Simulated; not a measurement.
# AlN (P6_3mc): Rb_Al, q = −1, part 2 of 2

Wanted: the geometry of Rb_Al at charge −1 in AlN (P6_3mc), and the states that it brings. We take a cell of 72 host atoms with 1 Al taken out and 1 Rb put in.

Plane-wave PAW DFT, r2SCAN; relaxation and single points of a defect supercell at fixed charge in a uniform background.

So far: Starting point; Relaxation, r2SCAN.

**2. Relaxation, r2SCAN (continued)**

Level of this step: plane-wave PAW DFT, r2SCAN; relaxation of all atoms of a defect supercell at fixed charge in a uniform background; PAW set soft_1.

Relaxation path:

| step | energy less that of the first step (eV) | largest force component (eV/Å) |
| --- | --- | --- |
| 1 | 0.0000 | 10.8897 |
| 2 | -7.5303 | 5.7312 |
| 3 | -11.0740 | 2.2232 |
| 4 | -12.0541 | 0.7515 |
| 5 | -11.9944 | 1.4257 |
| 6 | -12.1589 | 0.3945 |
| 7 | -12.1910 | 0.1467 |
| 8 | -12.1970 | 0.0936 |
| 9 | -12.1978 | 0.0207 |
| 10 | -12.1980 | 0.0068 |

Relaxation step 5 was tried and not accepted.

The atoms that moved most (Å, from the sites as typed, ahead of the random displacement, the mean shift of all atoms taken out):

| atom | dx | dy | dz | length |
| --- | --- | --- | --- | --- |
| N40 | 0.001 | -0.013 | 0.716 | 0.717 |
| N43 | -0.011 | 0.495 | -0.243 | 0.552 |
| N35 | 0.291 | -0.192 | -0.178 | 0.392 |
| N11 | -0.269 | -0.162 | -0.171 | 0.357 |
| Rb34 | 0.041 | 0.188 | 0.162 | 0.252 |
| Al38 | -0.001 | -0.017 | -0.196 | 0.197 |
| Al41 | -0.003 | 0.036 | -0.182 | 0.186 |
| Al45 | -0.003 | 0.034 | 0.158 | 0.161 |

The largest force component ends at 0.0068 eV/Å, within the tolerance of 0.02 eV/Å. The energy fell by 12.20 eV, counted from the randomly displaced start.

Neighbours of Rb34 at the end:

| atom | distance (Å) |
| --- | --- |
| N43 | 2.324 |
| N35 | 2.398 |
| N11 | 2.424 |
| N40 | 2.463 |
| Al45 | 2.977 |
| Al66 | 3.007 |
| Al42 | 3.047 |
| Al58 | 3.098 |
| Al37 | 3.115 |
| Al13 | 3.153 |

**3. Levels and charges at this geometry**

Defect states can disperse in a cell of this size, so the energy is taken again at a 2×2×2 shifted mesh, on the relaxed structure. This run also reports how far each state near the gap is spread, and the spin density at the nuclei.

The sampling is now a 2×2×2 shifted mesh.

The input, qm1_M1.point/input.yaml:

```yaml
crystal:
  checkpoint: "../qm1_M1.relax.run"
  host: checkpoint
total_charge: -1
basis:
  ecutwfc: 500
  xc_grid: 2
hamiltonian:
  xc: r2scan
  pseudopotentials: { kind: paw, paw: { folder: soft_1 } }
kpoints:
  mp_grid: { grid: [2, 2, 2], shift: [0.5, 0.5, 0.5] }
magnetization:
  spin_polarized: true
  initial_magnetization: 1
  spin_locking: { lock_magnetization: hard }
scf:
  occupations: { method: fermi_dirac, width: 0.01 }
  max_iter: 60
output:
  forces: true
  eigenvalues: true
  charged_corrections:
    epsilon: [4.49, 4.49, 4.72]
    static_epsilon: [8.15, 8.15, 9.65]
    defect_position: [0.444444, 0.555556, 0.499602]
  eigenstates: { localisation: true }
  populations: true
  efg: {}
  band_densities: [{ bands: [v1, v1] }, { bands: [c1, c1] }]
  write_density: true
  write_potential: true
  volumetric_format: npy
checkpoint:
  read: "../qm1_M1.relax.run"
  write: "../qm1_M1.point.run"
  compress: false
  write_wavefunctions: false
  write_every: 100000
```

Launch:

```sh
$ dft run input.yaml --threads 4 --pin off --max-ram 15073MiB --backend cpu --events-out ev --progress --plain --runs-dir out
```

Numbers of over 12 decimals in the logs are rounded to 6 here.

The program printed:

```text
[...]
crystal.checkpoint: the structure is that of <dir>, a `relax` run, at its step 10: its result, under r2scan at a charge of -1 e; 72 atoms read, 0 with a starting moment; crystal.structure_sha256 for this input is
Rb: output.efg is read without spin–orbit coupling, which moves field gradients at and beside such atoms by some per cent and up to a factor of two; PAW files take it under magnetization.noncollinear and magnetization.spin_orbit
[...]
Crystal: 72 atoms, lattice volume = 748.907 Å³
Basis set: ecut = 500 eV, 18913 PW (Γ), exchange–correlation on 144×144×150 points (8 copies of the dense FFT grid, shifted against one another)
Bands: 220, of which v1, the nominal top of the filled ones, is band 148 counted from 1 (147 counted from 0)
Symmetry: 1 space group operations
[...]
k-points: 4 of 8 (time reversal used)
[...]
Stability of the state it starts from, as read at its close in the collinear treatment: not read, because the mixer in use, unlike msr1, does not test its closes by its own steps (another_mixer); its run was given moments
Starting moments: Σ|m| = 1 μB on 72 of 72 sites; this step starts from the density that it was given
[...]
SCF iter  11: F=-36143.752695 eV  HF=-36143.752695 eV  |F-HF|=4.67e-9  |Δ(HF+E_count)|=   3.74e-9  Δρ=5.63e-7 (↑5.22e-7 ↓5.63e-7)  dr2=5.13e-9  dr2_τ=8.04e-11  dr2_m=3.92e-10  M=1.000 μB ∫|m|=1.144 μB  ethr=1.41e-11  ⟨swp⟩=7.5  Hψ=8516  notcnv=0
SCF 1 converged in 11 iterations: F = -36143.752695 eV  dr2 = 5.13e-9
[...]
this state was not tested for a lower state beside it, because the mixer in use, unlike msr1, does not test its closes by its own steps (another_mixer; see scf.mixing.algorithm and scf.lower_state_search)
SCF converged after 11 iterations
Magnetization: 1.0000 μB (148.0000 up, 147.0000 down)
Absolute magnetization: 1.1466 μB (∫|ρ↑−ρ↓|, with the PAW one-centre terms)
[...]
Per-site moments (μB) at R_I (Å): [(1.6232113835001412e-5, 0.770844), (0.000971313, 0.739630), (0.000430475, 0.775776), [... 69 left out ...]
Free energy (F): -36143.752695 eV
[...]
Internal energy: -36143.752695 eV  (E = F + TS)
E sigma→0 (E₀):  -36143.752695 eV
Fermi energy:    8.642882 (↑ 10.443707, ↓ 8.642882) eV
[...]
--- Forces (eV/Å), atoms counted from 1 ---
  atom   1  Al     0.02743672    -0.01822795    -0.02498977
  atom   2  Al    -0.00437612    -0.01765210     0.01054533
  [... 6 atoms left out ...]
  atom   9  Al     0.04273232    -0.01314114    -0.09643381
  atom  10  Al    -0.08025467     0.05753965     0.02423668
  atom  11  N      0.07531712    -0.11217156     0.09236107
  [... 14 atoms left out ...]
  atom  26  Al    -0.00547027     0.03884453    -0.04395449
  [... 7 atoms left out ...]
  atom  34  Rb    -0.13350009     0.04922224    -0.14127977
  atom  35  N      0.08608448    -0.04207912    -0.01476201
  atom  36  N     -0.05747581     0.03139420     0.02074805
  [... 3 atoms left out ...]
  atom  40  N     -0.05543807     0.03216980     0.10956183
  [... 2 atoms left out ...]
  atom  43  N      0.08124553     0.01442526     0.05561628
  [... 29 atoms left out ...]
  max |Σ_I F_I| component: 1.99e-2 eV/Å
--- PAW observables at the nuclei: V_zz in 10²¹ V/m², potentials from the cell's mean, atoms counted from 1 ---
  [... 2 lines on atoms farther from the defect left out ...]
  atom   2  Al V_zz =    -2.413417   η = 0.5640   by run symmetry: allowed
            electrostatic potential = -1231.569514 V   contact ρ = 10108.454086 e/Å³   contact ρ_s (e/Å³): all electrons +0.012623, valence +0.009696
  [... 12 lines on atoms farther from the defect left out ...]
  atom   9  Al V_zz =    -1.608121   η = 0.1650   by run symmetry: allowed
[...]
atom  10  Al V_zz =    +2.195612   η = 0.8942   by run symmetry: allowed
[...]
atom  11  N  V_zz =    -2.449508   η = 0.1562   by run symmetry: allowed
[...]
atom  26  Al V_zz =    -2.353784   η = 0.5272   by run symmetry: allowed
[...]
atom  34  Rb V_zz =    -9.833018   η = 0.8297   by run symmetry: allowed
[...]
atom  35  N  V_zz =    -2.190586   η = 0.1910   by run symmetry: allowed
[...]
atom  36  N  V_zz =    +0.478695   η = 0.3043   by run symmetry: allowed
[...]
atom  40  N  V_zz =    -2.488300   η = 0.1138   by run symmetry: allowed
[...]
atom  43  N  V_zz =    +7.519059   η = 0.0563   by run symmetry: allowed
[...]
F Makov-Payne    = n/a  (the rows are of the electrons' constant alone; dft place-levels tells what screens the charge)
[...]
--- Band table (eV; the first three rows and the last of 8) ---
[...]
[... further k-points left out ...]
--- Löwdin populations: 72 sites ---
  site symbol       q [e]    m [muB]
     0     Al      1.8672     0.0000
     1     Al      1.8983    -0.0016
  [... 6 atoms left out ...]
     8     Al      1.8903    -0.0008
     9     Al      1.9010    -0.0001
    10      N      6.1686     0.0371
  [... 14 atoms left out ...]
    25     Al      1.8995    -0.0036
  [... 7 atoms left out ...]
    33     Rb      7.8968     0.0459
    34      N      6.1586     0.0686
    35      N      6.0529     0.0116
  [... 3 atoms left out ...]
    39      N      6.1420     0.0188
  [... 2 atoms left out ...]
    42      N      5.8675     0.7324
  [... 29 atoms left out ...]
  spilling = 0.008776 (of n_electrons = 295.000000)
--- Band densities, each state counted as filled ---
  window                                       electrons  max residual (eV)  cut levels
  bands: [v1, v1]                    1.000000 + 1.000000             2.6e-4           0
  bands: [c1, c1]                    1.000000 + 1.000000             1.3e-4           0
```

Run time: 3.9 min. Hardware: 4 threads of Arm Neoverse V1, shared host; peak memory 4.6 GiB.

Reading the cycles: dr2 is the Hartree energy of the density residual (eV), the measure of convergence; HF is the Harris–Foulkes estimate of the energy, which meets the free energy F at convergence.

Under r2SCAN at a 2×2×2 shifted mesh the largest force component on this structure is 0.14 eV/Å, so it isn't at rest in these settings.

From eigenstates.tsv, first k-point; energies on the run's zero. The participation number counts the atoms that a state is spread over, of 72; bands count from 0.

| spin | band | energy (eV) | occupation | participation | largest share on | share |
| --- | --- | --- | --- | --- | --- | --- |
| down | 141 | 6.818 | 1.00 | 32.9 | N11 | 0.09 |
| down | 142 | 6.890 | 1.00 | 24.7 | N11 | 0.11 |
| down | 143 | 6.975 | 1.00 | 21.3 | N36 | 0.12 |
| down | 144 | 7.675 | 1.00 | 5.1 | N40 | 0.42 |
| down | 145 | 7.982 | 1.00 | 5.5 | N11 | 0.33 |
| down | 146 | 8.373 | 1.00 | 5.3 | N35 | 0.31 |
| down | 147 | 8.920 | 0.00 | 3.1 | N43 | 0.55 |
| down | 148 | 12.980 | 0.00 | 54.2 | Al21 | 0.04 |
| down | 149 | 13.115 | 0.00 | 54.6 | Al53 | 0.04 |
| down | 150 | 13.206 | 0.00 | 62.0 | Al53 | 0.03 |
| down | 151 | 13.270 | 0.00 | 62.2 | Al18 | 0.03 |
| up | 142 | 6.795 | 1.00 | 30.0 | N11 | 0.11 |
| up | 143 | 6.866 | 1.00 | 25.2 | N35 | 0.10 |
| up | 144 | 7.016 | 1.00 | 19.6 | N36 | 0.12 |
| up | 145 | 7.688 | 1.00 | 6.0 | N40 | 0.38 |
| up | 146 | 7.982 | 1.00 | 6.6 | N11 | 0.27 |
| up | 147 | 8.262 | 1.00 | 4.9 | N35 | 0.33 |
| up | 148 | 12.969 | 0.00 | 54.1 | Al21 | 0.04 |
| up | 149 | 13.098 | 0.00 | 57.2 | Al53 | 0.04 |
| up | 150 | 13.193 | 0.00 | 61.7 | Al45 | 0.03 |
| up | 151 | 13.264 | 0.00 | 62.4 | Al6 | 0.03 |
| up | 152 | 13.405 | 0.00 | 64.5 | Al14 | 0.03 |

Under r2SCAN at the first k-point of a 2×2×2 shifted mesh, the highest filled state is spin down, spread over 5 of 72 atoms, and the lowest empty one, 0.55 eV above it, is spin down, spread over 3 of 72 atoms.

Löwdin populations of the atoms near the centre, and their excess over far atoms of the same element, which can also hold differences between inequivalent host sites (the log counts sites from 0):

| atom | distance from the centre (Å) | electrons | excess |
| --- | --- | --- | --- |
| Rb34 | 0.25 | 7.897 | - |
| N11 | 2.24 | 6.169 | 0.088 |
| N35 | 2.28 | 6.159 | 0.079 |
| N43 | 2.43 | 5.868 | -0.213 |
| N40 | 2.61 | 6.142 | 0.062 |
| Al2 | 3.10 | 1.898 | 0.032 |
| Al10 | 3.11 | 1.901 | 0.035 |
| N36 | 3.12 | 6.053 | -0.027 |

The largest moments in the atoms' spheres: N43 0.51, N27 0.06, Rb34 0.05, N35 0.05, N51 0.04, N11 0.02 μB.

Isotropic hyperfine couplings from the contact spin densities (Fermi contact term with core polarisation, no dipolar part), the largest:

| atom | isotope | distance from the centre (Å) | contact spin density (e/Å³) | A (MHz) |
| --- | --- | --- | --- | --- |
| Rb34 | 85Rb | 0.25 | 0.903 | 57.9 |
| N43 | 14N | 2.43 | 0.702 | 33.6 |
| Al42 | 27Al | 3.18 | -0.146 | -25.2 |
| Al66 | 27Al | 3.19 | -0.140 | -24.2 |
| Al41 | 27Al | 3.24 | -0.118 | -20.4 |
| N27 | 14N | 4.77 | 0.0782 | 3.7 |
| N51 | 14N | 4.78 | 0.0662 | 3.2 |
| Al58 | 27Al | 3.13 | -0.0178 | -3.1 |
| N35 | 14N | 2.28 | 0.0527 | 2.5 |
| Al50 | 27Al | 5.37 | -0.0144 | -2.5 |

Spin density in the ac plane at fractional y = 0.556, through the centre, with atoms of Al and N and Rb within 0.45 Å of it.

Values in units of 1e-2 e/Å³, 13 rows by 16 columns, each cell a mean:
```
0.0 0.0 0.0 0.0 0.0 0.0 0.0 0.0 0.0 0.0 0.0 0.0 0.0 0.0 0.0 0.0
0.0 0.0 0.0 0.0 0.0 0.0 0.2 0.3 0.1 0.0 0.0 0.0 0.0 0.0 0.0 0.0
0.0 0.0 0.0 0.0 0.0 0.0 0.6 1.3 0.1 0.0 0.0 0.0 0.0 0.0 0.0 0.0
0.0 0.0 0.0 0.0 0.0 0.0 0.6 1.5 0.2 0.0 0.0 0.0 0.0 0.0 0.0 0.0
0.0 0.0 0.0 0.0 0.0 0.0 0.0 0.1 0.0 0.0 0.0 0.0 0.0 0.0 0.0 0.0
0.0 0.0 0.0 0.0 0.0 0.0 0.5 1.7 0.3 0.0 0.0 0.0 0.0 0.0 0.0 0.0
0.0 0.0 0.0 0.1 0.2 0.1 0.2 0.5 0.1 0.2 0.2 0.0 0.0 0.0 0.0 0.0
0.0 0.0 0.0 0.1 0.2 0.2 0.4 0.6 0.3 0.4 0.2 0.0 0.0 0.0 0.0 0.0
0.0 0.0 0.0 0.0 0.0 0.0 0.0 0.0 0.0 0.1 0.0 0.0 0.0 0.0 0.0 0.0
0.0 0.0 0.0 0.0 0.0 0.0 0.1 0.3 0.0 0.0 0.0 0.0 0.1 0.0 0.0 0.0
0.0 0.1 0.0 0.0 0.0 0.0 0.2 0.5 0.1 0.0 0.0 0.0 0.1 0.0 0.0 0.0
0.0 0.0 0.0 0.0 0.0 0.0 0.1 0.2 0.0 0.0 0.0 0.0 0.0 0.0 0.0 0.0
0.0 0.0 0.0 0.0 0.0 0.0 0.0 0.0 0.0 0.0 0.0 0.0 0.0 0.0 0.0 0.0
```
Columns run along a (9.3 Å), rows up along c (10.0 Å). Atoms in or near the plane, at fractional coordinates: Al at (0.11, 0.50), N at (0.11, 0.19), Al at (0.11, 0.00), N at (0.11, 0.69), Rb at (0.46, 0.52), N at (0.45, 0.19), Al at (0.44, 0.98), N at (0.44, 0.76), Al at (0.78, 0.50), N at (0.78, 0.19), Al at (0.78, 0.00), N at (0.77, 0.69).

Electrostatic potential energy in the ac plane at fractional y = 0.556, through the centre, with atoms of Al and N and Rb within 0.45 Å of it. With pseudopotentials it is smooth inside the atoms' cores, unlike the true potential.

Values in eV, 13 rows by 16 columns, each cell a mean:
```
  1  -1  -2   3  10   4  -1   5  -3   8   8  -1   0  -3   6   9
  9   6   7   9  10   9   5   2   7   9  10   8   6   8  10  10
  8   9   9   6   2   6 -12 -25   0   4   3   8   9   9   5   3
  4 -24 -23   4   3   6  -9 -22   2   5   4  -4 -29 -10   4   0
  7 -17 -16   8  10   9   8   6   8   9  10   0 -22  -5   9   9
  4  -2  -2   5  10   5 -21 -33 -12   7   9   1  -1  -1   7  10
 -2   7   5   0  10   4 -32 -41 -21   7   7  -3  10   0   4   9
  6  -1   0   8  11  10   4  -1   6  11  11   4  -1   1   9  10
  9  10  10  10   9  10  11  11  11   9   9  10  10  10   8   7
  5  -3   0   6   0   5   3  -3   6   2   2   6  -4   2   3  -1
  3 -33 -27   5   5   7 -19 -37  -4   6   6  -4 -37 -19   7   6
  8  -5  -2   9  11  11   4  -3   8  11  10   5  -6   1   9  10
 -2   4   2   1  10   5  -2   1  -1   9   8  -3   6  -1   4   9
```
Columns run along a (9.3 Å; values clipped at the 3rd and 97th percentile), rows up along c (10.0 Å). Atoms in or near the plane, at fractional coordinates: Al at (0.11, 0.50), N at (0.11, 0.19), Al at (0.11, 0.00), N at (0.11, 0.69), Rb at (0.46, 0.52), N at (0.45, 0.19), Al at (0.44, 0.98), N at (0.44, 0.76), Al at (0.78, 0.50), N at (0.78, 0.19), Al at (0.78, 0.00), N at (0.77, 0.69).

Valence density in the ac plane at fractional y = 0.556, through the centre, with atoms of Al and N and Rb within 0.45 Å of it. It is the smooth field of the valence electrons, not physical close to the nuclei.

Ten even steps from '0' (0.0 e/Å³) to '9' (3.4 e/Å³), each cell a mean:
```
00000011000000011100000111
00000011000000001000000111
00000000000000000000000000
00000000001221000000000000
00000000014773100000000000
01232100026995100012321000
13785200014763100137862000
14996200001111000038973000
02563100000000000014641000
00111000002332000001110000
00000000014554100000000000
00000000025455200000000000
00000000014553100000000111
00000000001221000000000111
00000000000000000000000000
00000000000000000000000000
00000000000000000000000000
01221000001221000012321000
14885100015874100026873100
15996100026995100027983100
02563100013652000014642000
01111000001110000001210000
00000000000000000000000000
00000000000000000000000000
```
Columns run along a (9.3 Å), rows up along c (10.0 Å). Atoms in or near the plane, at fractional coordinates: Al at (0.11, 0.50), N at (0.11, 0.19), Al at (0.11, 0.00), N at (0.11, 0.69), Rb at (0.46, 0.52), N at (0.45, 0.19), Al at (0.44, 0.98), N at (0.44, 0.76), Al at (0.78, 0.50), N at (0.78, 0.19), Al at (0.78, 0.00), N at (0.77, 0.69).

From the caveats of place-levels on the r2SCAN run of this state at a 2×2×2 shifted mesh, each cut to its opening words:

- charge −1 (1 μB): it parts from the run at its places by a charge that spreads by about 1.7 Å along one vector (1.4 Å or more is wide), by its potential at epsilon [4.49, 4.49, [...]
- charge −1 (1 μB): its displacements don't fall off away from the defect: farther atoms stand 0.033 Å off the host's places
- charge −1 (1 μB): flagged: stability check not made

**4. Summary of results**

| Item | Value |
| --- | --- |
| charge | −1 |
| total moment | 1.00 μB, locked in the input |
| energy gained in the first finished relaxation of this state as set up | 12.20 eV, from the randomly displaced start |
| largest displacement from the ideal sites | 0.72 Å |
| neighbours of Rb34 | N 2.32, N 2.40, N 2.42, N 2.46, Al 2.98, Al 3.01, Al 3.05 Å |
| correction by place-levels, image charge and alignment (r2SCAN) | 0.02 eV |
| move of Rb34 off its site | 0.25 Å |
| highest filled state at the first k-point | spin down, spread over 5 of 72 atoms |
| lowest empty state at the first k-point | 0.55 eV above it, spin down, spread over 3 of 72 atoms |
| largest moment in an atom's sphere | 0.51 μB on N43 |
| largest contact hyperfine coupling | 58 MHz (85Rb, Rb34) |

At charge −1 the cell relaxes by 12.20 eV from its start (a figure that depends in part on that start) in its first finished relaxation; after the last one (r2SCAN) atoms stand up to 0.72 Å from the ideal sites; at the first k-point the highest filled state is spread over 5 of 72 atoms and the lowest empty one lies 0.55 eV above it. place-levels (r2SCAN) holds charge −1 at 1 μB, and puts (0/−1) at 1.53 eV and (−1/−2) at 2.16 eV above the valence top, with a gap of 4.88 eV. The energy fell by 12.198 eV from the randomly displaced start; against the sites as typed, N40 ends farthest off, by 0.72 Å, once the mean shift is taken out. Against a neutral run at the same places, place-levels reads the difference in charge as wide (1.68 Å where it is widest against the cell, wide from 1.40 Å); the carrier so read can be that of either run. Keep in mind: r2SCAN makes the gap too small and tends to spread out bound carriers; force components of up to 0.14 eV/Å remain in a run at the final settings.

[Logs are printed without paths, hosts, clocks, repeated set-up lines and the standing remarks that a program may print on its own settings, such as how far it seeks lower states.]

[Hosts, paths, dates, database ids (printed as entryN), source tags and the programs' standing remarks are cut or masked in the printed files.]

[A defect's name tells the site on which it was built; relaxed atoms can leave that site.]

[For some hosts the program warned that the k-mesh of the response run may be too coarse for force constants and the static dielectric constant; such warnings are not shown here.]
